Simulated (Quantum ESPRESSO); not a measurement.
Entries from a set of simulations; values are calculated unless marked as measured.

## Te2Mo (P6_3/mmc): zone-centre phonons

It takes space group P6_3/mmc (No. 194, hexagonal). The conventional cell has a = 3.486 Å, b = 3.486 Å, c = 13.747 Å, α = 90.00°, β = 90.00°, γ = 120.00°. Nearest to Te lie 3 Mo at 2.70 Å. Nearest to Mo lie 6 Te at 2.70 Å. Farther neighbours and most contacts between anions are not listed.

| Property | Result |
| --- | --- |
| method | DFT LDA, scalar-relativistic, plane waves, GBRV ultrasoft pseudopotentials |
| program | Quantum ESPRESSO 7.5 |
| settings of one run | cutoff 40 Ry, 9×9×2 k-mesh, fixed occupations, response threshold 1.00e-18, field response on, q point (0, 0, 0) |
| notes | The field response is not converged in its k mesh. ε∞, the Born charges and what follows from them are probably not converged in the k mesh. These are harmonic frequencies at zero temperature: anharmonic shifts and linewidths and thermal expansion are left out. Spin-orbit coupling is left out, which can matter for the heavy elements here. |
| space group after relaxation | P6_3/mmc |
| volume per atom | 24.1 Å³ |
| gap on the k-mesh | 0.633 eV |
| highest optical zone-centre mode (no LO-TO term) | 295.2 cm⁻¹ |
| lowest optical zone-centre mode | 28.8 cm⁻¹ |
| highest mode moved by the LO-TO term (probably not converged in the k mesh) | 293.4 cm⁻¹ |
| mean high-frequency dielectric constant (probably not converged in the k mesh) | 17.8 |
| largest Born charge in size (third of the trace) (probably not converged in the k mesh) | 2.76 e |
| mean static dielectric constant (probably not converged in the k mesh) | 19.2 |
| imaginary optical modes at the zone centre (no q mesh in this session) | none |

At the LDA level the optical modes of Te2Mo (P6_3/mmc) at the zone centre (no LO-TO term) run from 29 to 295 cm⁻¹. Along the directions run, the highest mode that the macroscopic field moves lies at 293 cm⁻¹.

Measured cost of this study's runs, whether or not they are used above (LDA, Te2Mo, 6 atoms), on shared hosts:

| program | run | k-mesh | cutoff | hardware | runs | wall time |
| --- | --- | --- | --- | --- | --- | --- |
| Quantum ESPRESSO's pw.x | SCF | 6×6×2 | 40 Ry | 8 MPI ranks of Intel Xeon Platinum 8259CL at 2.50GHz (Skylake/Cascade Lake) | 1 | 12 s |
| Quantum ESPRESSO's pw.x | cell relaxation | 9×9×2 | 48 Ry | 8 MPI ranks of Intel Xeon Platinum 8259CL at 2.50GHz (Skylake/Cascade Lake) | 1 | 4.1 min |
| Quantum ESPRESSO's pw.x | SCF | 9×9×2 | 40 Ry | 8 MPI ranks of Intel Xeon Platinum 8259CL at 2.50GHz (Skylake/Cascade Lake) | 1 | 24 s |
| Quantum ESPRESSO's ph.x | phonons by linear response | 9×9×2 | 40 Ry | 8 MPI ranks of Intel Xeon Platinum 8259CL at 2.50GHz (Skylake/Cascade Lake) | 1 | 18 min |
| Quantum ESPRESSO's dynmat.x | zone-centre modes, IR and Raman | 9×9×2 | 40 Ry | 1 thread of Intel Xeon Platinum 8259CL at 2.50GHz (Skylake/Cascade Lake) | 5 | 0.57 to 0.58 s each |
| Quantum ESPRESSO's dynmat.x | zone-centre modes, IR and Raman (altered settings) | 9×9×2 | 40 Ry | 1 thread of Intel Xeon Platinum 8259CL at 2.50GHz (Skylake/Cascade Lake) | 1 | 0.59 s |

Each time is that of one step. Some steps read the files of earlier runs, which need not all be listed here.

[Hosts, paths, dates, database ids (printed as entryN), source tags and the programs' standing remarks are cut or masked in the printed files.]
